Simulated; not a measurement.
# Charge state +1 of V_Al-V_O in Al2O3 (R-3c), part 2 of 2

How does the lattice of Al2O3 (R-3c) respond to V_Al-V_O at charge +1, and which states lie at the filling edge? The model is a cell of 80 host atoms with 1 Al and 1 O taken out.

Plane-wave PAW DFT, PBEsol and LDA; relaxation and single points of a defect supercell at fixed charge in a uniform background.

So far: Set-up; Relaxation, PBEsol.

## Step 3: Single point on the relaxed structure

Level of this step: plane-wave PAW DFT, PBEsol; single point of a charged defect supercell on the structure relaxed with PBEsol.

This run also reports how far each state near the gap is spread, and the spin density at the nuclei.

qp1_M2.point/input.yaml reads:

```yaml
crystal:
  checkpoint: "../qp1_M2.relax.run"
  host: checkpoint
total_charge: 1
basis:
  ecutwfc: 420
  xc_grid: 2
hamiltonian:
  xc: pbesol
kpoints:
  mp_grid: { grid: [1, 1, 1], shift: [0.25, 0.25, 0.25] }
magnetization:
  spin_polarized: true
  initial_magnetization: 2
  spin_locking: { lock_magnetization: hard }
scf:
  occupations: { method: fixed }
  max_iter: 60
output:
  forces: true
  eigenvalues: true
  charged_corrections:
    epsilon: [3.3, 3.3, 3.26]
    static_epsilon: [9.72, 9.72, 11.81]
    defect_position: [0.525524, 0.35206, 0.448988]
  eigenstates: { localisation: true }
  populations: true
  efg: {}
checkpoint:
  read: "../qp1_M2.relax.run"
  write: "../qp1_M2.point.run"
  compress: false
  write_wavefunctions: false
  write_every: 100000
```

The run is started by

```bash
$ dft run input.yaml --threads 4 --pin off --max-ram 6594MiB --backend cpu --events-out ev --progress --plain --runs-dir out
```

Numbers of over 12 decimals in the logs are rounded to 6 here.

Output:

```text
[...]
crystal.checkpoint: the structure is that of <dir>, a `relax` run, at its step 7: its result, under pbesol at a charge of 1 e; 78 atoms read, 0 with a starting moment; crystal.structure_sha256 for this input is
[...]
Crystal: 78 atoms, lattice volume = 684.980 Å³
Basis set: ecut = 420 eV, 13367 PW (Γ), exchange–correlation on 144×144×144 points (8 copies of the dense FFT grid, shifted against one another)
Bands: 266, of which v1, the nominal top of the filled ones, is band 187 counted from 1 (186 counted from 0)
Symmetry: 1 space group operations
[...]
k-points: 1
[...]
Stability of the state it starts from, as read at its close in the collinear treatment: not read negative (Ritz values of 1 − χ₀K, real part plus size of imaginary part, from 1.0 to 1.1, by its mixing steps under no symmetry); [...]
Starting moments: Σ|m| = 2 μB on 78 of 78 sites; this step starts from the density that it was given
[...]
SCF iter   1: F=—  HF=-42742.804553 eV  |F-HF|=—  |Δ(HF+E_count)|=         —  Δρ=6.06e-7 (↑6.06e-8 ↓6.06e-7)  dr2=3.08e-9  dr2_m=5.66e-10  M=2.000 μB ∫|m|=2.151 μB  β_m=0.30  ethr=2.59e-12  ⟨swp⟩=3.0  Hψ=1248  notcnv=0
[...]
SCF iter   3: F=-42742.804553 eV  HF=-42742.804553 eV  |F-HF|=2.76e-10  |Δ(HF+E_count)|=   3.54e-9  Δρ=2.47e-7 (↑5.29e-8 ↓2.47e-7)  dr2=5.20e-10  dr2_m=9.27e-11  M=2.000 μB ∫|m|=2.151 μB  ethr=1.00e-12  ⟨swp⟩=1.0  Hψ=1108  notcnv=0
SCF 1 converged in 3 iterations: F = -42742.804553 eV  dr2 = 5.20e-10
[...]
SCF converged after 3 iterations
[...]
Magnetization: 2.0000 μB (188.0000 up, 186.0000 down)
Absolute magnetization: 2.1526 μB (∫|ρ↑−ρ↓|, with the PAW one-centre terms)
[...]
Per-site moments (μB) at R_I (Å): [(-0.0014546, 0.770255), (-0.000117673, 0.761767), (-1.7116200921649994e-5, 0.758325), [... 75 left out ...]
Free energy (F): -42742.804553 eV
[...]
Internal energy: -42742.804553 eV  (E = F + TS)
E sigma→0 (E₀):  -42742.804553 eV
Fermi energy:    7.453511 (↑ 7.234840, ↓ 7.453511) eV
[...]
--- Forces (eV/Å), atoms counted from 1 ---
  atom   1  Al    -0.00591210    -0.00173687     0.00379231
  atom   2  Al    -0.00064150    -0.00228542    -0.00200620
  [... 12 atoms left out ...]
  atom  15  O     -0.00320550     0.00229784     0.00265068
  [... 1 atom left out ...]
  atom  17  O     -0.00263315    -0.00156373    -0.00247712
  [... 1 atom left out ...]
  atom  19  O     -0.00691105    -0.00497589     0.00079780
  [... 5 atoms left out ...]
  atom  25  O     -0.00036712     0.00466554     0.00008029
  [... 14 atoms left out ...]
  atom  40  Al    -0.00101658     0.00046253    -0.00202434
  [... 5 atoms left out ...]
  atom  46  O      0.00694800     0.00058813     0.00204482
  [... 1 atom left out ...]
  atom  48  O     -0.00054380     0.00231050     0.00000295
  [... 2 atoms left out ...]
  atom  51  Al     0.00555127    -0.00087437    -0.00028767
  atom  52  Al     0.00212040     0.00003737     0.00061731
  [... 2 atoms left out ...]
  atom  55  O     -0.00238438     0.00061826    -0.00317086
  [... 23 atoms left out ...]
  max |Σ_I F_I| component: 3.50e-6 eV/Å
--- PAW observables at the nuclei: V_zz in 10²¹ V/m², potentials from the cell's mean, atoms counted from 1 ---
  [... 28 lines on atoms farther from the defect left out ...]
  atom  15  O  V_zz =    -4.244029   η = 0.4229   by run symmetry: allowed
            electrostatic potential = -624.025450 V   contact ρ = 2141.224779 e/Å³   contact ρ_s (e/Å³): all electrons -0.010819, valence -0.008571
  [... 2 lines on atoms farther from the defect left out ...]
  atom  17  O  V_zz =    -3.737668   η = 0.6282   by run symmetry: allowed
[...]
atom  19  O  V_zz =    +6.654817   η = 0.5214   by run symmetry: allowed
[...]
atom  25  O  V_zz =    +7.703000   η = 0.5425   by run symmetry: allowed
[...]
atom  40  Al V_zz =    +3.280834   η = 0.1852   by run symmetry: allowed
[...]
atom  46  O  V_zz =    -1.736073   η = 0.6241   by run symmetry: allowed
[...]
atom  48  O  V_zz =    -3.110153   η = 0.7477   by run symmetry: allowed
[...]
atom  51  Al V_zz =    +2.488560   η = 0.4165   by run symmetry: allowed
[...]
atom  52  Al V_zz =    +1.919831   η = 0.6062   by run symmetry: allowed
[...]
atom  55  O  V_zz =    -3.102894   η = 0.8102   by run symmetry: allowed
[...]
F Makov-Payne    = n/a  (the rows are of the electrons' constant alone; dft place-levels tells what screens the charge)
[...]
--- Band table (eV) ---
[...]
--- Löwdin populations: 78 sites ---
  site symbol       q [e]    m [muB]
     0     Al      1.7270    -0.0099
     1     Al      1.7269    -0.0012
  [... 12 atoms left out ...]
    14      O      6.7609     0.0015
  [... 1 atom left out ...]
    16      O      6.7486     0.1340
  [... 1 atom left out ...]
    18      O      6.6318     0.4001
  [... 5 atoms left out ...]
    24      O      6.6263     0.4121
  [... 14 atoms left out ...]
    39     Al      1.6842    -0.0007
  [... 5 atoms left out ...]
    45      O      6.7382     0.1742
  [... 1 atom left out ...]
    47      O      6.7721     0.0035
  [... 2 atoms left out ...]
    50     Al      1.6775    -0.0038
    51     Al      1.6959    -0.0006
  [... 2 atoms left out ...]
    54      O      6.7716     0.0111
  [... 23 atoms left out ...]
  spilling = 0.008023 (of n_electrons = 374.000000)
```

Run time: 25 s. Hardware: 4 threads of Arm Neoverse V2, shared host; peak memory 2 GiB; 96 s of CPU time.

In the SCF lines HF is the Harris–Foulkes energy and dr2 the Hartree energy of the density residual, in eV; the loop may stop once dr2 is under the threshold and the program's other checks hold. Hψ counts applications of the Hamiltonian.

States next to the filling edge at the first k-point, on the run's own zero (eigenstates.tsv). The participation number counts the atoms that a state is spread over, of 78; bands count from 0.

```
spin  band  energy (eV)  occupation  participation  largest share on  share
down   180        6.926        1.00           30.7               O65   0.07
down   181        7.014        1.00           34.0                O5   0.07
down   182        7.054        1.00           26.0                O9   0.13
down   183        7.144        1.00           16.9               O25   0.14
down   184        7.404        1.00            8.3               O17   0.30
down   185        7.454        1.00            8.2               O46   0.26
down   186        7.479        0.00            8.8               O24   0.28
down   187        7.687        0.00            6.1               O25   0.29
down   188       11.665        0.00           10.3              Al40   0.23
down   189       13.824        0.00           71.8              Al40   0.03
down   190       14.955        0.00           37.4              Al51   0.09
  up   182        6.912        1.00           29.6               O65   0.07
  up   183        6.967        1.00           24.4                O9   0.11
  up   184        7.035        1.00           38.5                O5   0.06
  up   185        7.064        1.00           28.0                O9   0.11
  up   186        7.166        1.00           10.5               O46   0.20
  up   187        7.235        1.00            7.5               O17   0.29
  up   188       11.656        0.00           10.4              Al40   0.23
  up   189       13.805        0.00           71.9              Al40   0.03
  up   190       14.937        0.00           39.2              Al51   0.09
  up   191       15.202        0.00           17.9              Al40   0.16
  up   192       15.763        0.00           26.8              Al52   0.12
```

Under PBEsol at one point at (¼, ¼, ¼), the highest filled state is spin down, spread over 8 of 78 atoms, and the lowest empty one, 0.03 eV above it, is spin down, spread over 9 of 78 atoms.

Löwdin populations of the atoms near the centre, and their excess over far atoms of the same element, which can also hold differences between inequivalent host sites (the log counts sites from 0):

```
atom  distance from the centre (Å)  electrons  excess
 O17                          2.25      6.749  -0.022
 O46                          2.28      6.738  -0.032
Al51                          2.36      1.677  -0.047
 O19                          2.40      6.632  -0.138
 O25                          2.40      6.626  -0.144
 O15                          2.66      6.761  -0.009
Al40                          2.70      1.684  -0.040
Al52                          2.85      1.696  -0.029
```

The largest moments in the atoms' spheres: O25 0.33, O19 0.32, O24 0.26, O46 0.14, O17 0.10, O77 0.10 μB.

Contact couplings A = (2/3) μ0 ge μB gN μN ρs / (2S h), for each element's most abundant magnetic isotope:

```
atom  isotope  distance from the centre (Å)  contact spin density (e/Å³)  A (MHz)
 O19      17O                          2.40                        0.259    -11.6
 O25      17O                          2.40                        0.230    -10.3
Al32     27Al                          3.54                       -0.111     -9.6
Al61     27Al                          2.97                      -0.0968     -8.4
Al62     27Al                          3.43                      -0.0836     -7.2
 Al1     27Al                          3.04                      -0.0829     -7.2
Al20     27Al                          3.75                      -0.0774     -6.7
Al23     27Al                          4.40                      -0.0773     -6.7
Al33     27Al                          3.90                      -0.0764     -6.6
 O24      17O                          3.03                        0.130     -5.9
```

## Step 4: Single point on the relaxed structure, LDA

LDA on the same structure is run to see how far the result rests on the functional, though not on the errors that semilocal functionals share.

qp1_M2.lda/input.yaml reads:

```yaml
crystal:
  checkpoint: "../qp1_M2.relax.run"
  host: checkpoint
total_charge: 1
basis:
  ecutwfc: 420
  xc_grid: 2
hamiltonian:
  xc: lda
kpoints:
  mp_grid: { grid: [1, 1, 1], shift: [0.25, 0.25, 0.25] }
magnetization:
  spin_polarized: true
  initial_magnetization: 2
  spin_locking: { lock_magnetization: hard }
scf:
  occupations: { method: fermi_dirac, width: 0.01 }
  max_iter: 60
output:
  forces: true
  eigenvalues: true
  charged_corrections:
    epsilon: [3.3, 3.3, 3.26]
    static_epsilon: [9.72, 9.72, 11.81]
    defect_position: [0.525524, 0.35206, 0.448988]
checkpoint:
  write: "../qp1_M2.lda.run"
  compress: false
  write_wavefunctions: false
  write_every: 100000
```

Output:

```text
[...]
Crystal: 78 atoms, lattice volume = 684.980 Å³
Basis set: ecut = 420 eV, 13367 PW (Γ), exchange–correlation on 144×144×144 points (8 copies of the dense FFT grid, shifted against one another)
Bands: 266, of which v1, the nominal top of the filled ones, is band 187 counted from 1 (186 counted from 0)
Symmetry: 1 space group operations
[...]
k-points: 1
[...]
Starting moments: Σ|m| = 2 μB on 3 of 78 sites
[...]
SCF iter   1: F=—  HF=-42158.978117 eV  |F-HF|=—  |Δ(HF+E_count)|=         —  Δρ=6.22e-2 (↑6.05e-2 ↓6.22e-2)  dr2=9.88e1  dr2_m=5.98e-1  M=2.000 μB ∫|m|=2.102 μB  β_m=0.30  ethr=3.10e-3  ⟨swp⟩=6.0  Hψ=2259  notcnv=0  defer=135
[...]
--- Forces (eV/Å), atoms counted from 1 ---
  atom   1  Al    -0.05456933    -0.02773624     0.05849696
  atom   2  Al    -0.00154659     0.00594820     0.00506452
  [... 12 atoms left out ...]
  atom  15  O      0.02759995     0.01842031     0.01134438
  [... 1 atom left out ...]
  atom  17  O      0.03667159    -0.05455967    -0.12865984
  [... 1 atom left out ...]
  atom  19  O     -0.18015062    -0.16366141     0.11322702
  [... 5 atoms left out ...]
  atom  25  O     -0.02601806     0.20826917     0.10020868
  [... 14 atoms left out ...]
  atom  40  Al     0.04954451     0.12711997     0.08804935
  [... 5 atoms left out ...]
  atom  46  O      0.05351202     0.06030900    -0.12224011
  [... 1 atom left out ...]
  atom  48  O      0.01542162     0.01648177     0.02325638
  [... 2 atoms left out ...]
  atom  51  Al     0.03345444    -0.08663987    -0.04180472
  atom  52  Al     0.04182899    -0.05852147     0.03486583
  [... 2 atoms left out ...]
  atom  55  O      0.02912259    -0.04426642     0.01495268
  [... 23 atoms left out ...]
  max |Σ_I F_I| component: 1.89e-5 eV/Å
[...]
--- Band table (eV) ---
[...]
[key lines of the parts left out:]
SCF converged after 28 iterations
Magnetization: 2.0000 μB (188.0000 up, 186.0000 down)
Free energy (F): -42126.933593 eV
Fermi energy:    7.190133 (↑ 9.174395, ↓ 7.190133) eV
```

The job ended after 42 s (4 threads; peak memory 2 GiB; 2.8 min of CPU time).

Under LDA at one point at (¼, ¼, ¼) the largest force component on this structure is 0.21 eV/Å, so it isn't at rest in these settings. Filled and empty levels lie 0.03 eV apart, against 0.03 eV under PBEsol at the same k-points.

The largest moments in the atoms' spheres: O25 0.32, O19 0.31, O24 0.25, O46 0.14, O17 0.11, O77 0.09 μB.

From the caveats of place-levels on the PBEsol run of this state at one point at (¼, ¼, ¼), each cut to its opening words:

- charge +1 (2 μB): how wide its charge is, is not read beside other atoms or cores, and a band state would take no correction
- charge +1 (2 μB): its displacements don't fall off away from the defect: farther atoms stand 0.029 Å off the host's places

## Step 5: Outcome

* charge: +1
* total moment: 2.00 μB, locked in the input
* energy gained in the first finished relaxation of this state as set up: 4.40 eV, from the randomly displaced start
* largest displacement from the ideal sites (PBEsol): 0.26 Å
* atoms nearest to the centre (PBEsol): O 2.25, O 2.28, Al 2.36, O 2.40, O 2.40, O 2.66, Al 2.70 Å
* correction by place-levels, image charge and alignment (PBEsol): -0.26 eV
* highest filled state at the first k-point: spin down, spread over 8 of 78 atoms
* lowest empty state at the first k-point: 0.03 eV above it, spin down, spread over 9 of 78 atoms
* largest moment in an atom's sphere: 0.33 μB on O25; 1 other comes within a tenth of that
* largest contact hyperfine coupling: -11.6 MHz (17O, O19)
* largest moment in an atom's sphere: 0.32 μB on O25; 1 other comes within a tenth of that

**Reading.** At charge +1 the cell relaxes by 4.40 eV from its start (a figure that depends in part on that start) in its first finished relaxation; after the last one (PBEsol) atoms stand up to 0.26 Å from the ideal sites; at the first k-point the highest filled state is spread over 8 of 78 atoms and the lowest empty one lies 0.03 eV above it. place-levels (PBEsol) holds charge +1 at 2 μB (lowest) and 0 μB (0.15 eV over the lowest), and puts (+1/0) at 0.26 eV above the valence top, with a gap of 6.03 eV. The energy fell by 4.404 eV from the randomly displaced start; against the sites as typed, Al40 ends farthest off, by 0.26 Å, once the mean shift is taken out. Limits: one k-point off the zone centre stands for the whole zone; PBEsol makes the gap too small and tends to spread out bound carriers.

[Logs are printed without paths, hosts, clocks, repeated set-up lines and the standing remarks that a program may print on its own settings, such as how far it seeks lower states.]

[Hosts, paths, dates, database ids (printed as entryN), source tags and the programs' standing remarks are cut or masked in the printed files.]

[A defect's name tells the site on which it was built; relaxed atoms can leave that site.]

[For some hosts the program warned that the k-mesh of the response run may be too coarse for force constants and the static dielectric constant; such warnings are not shown here.]
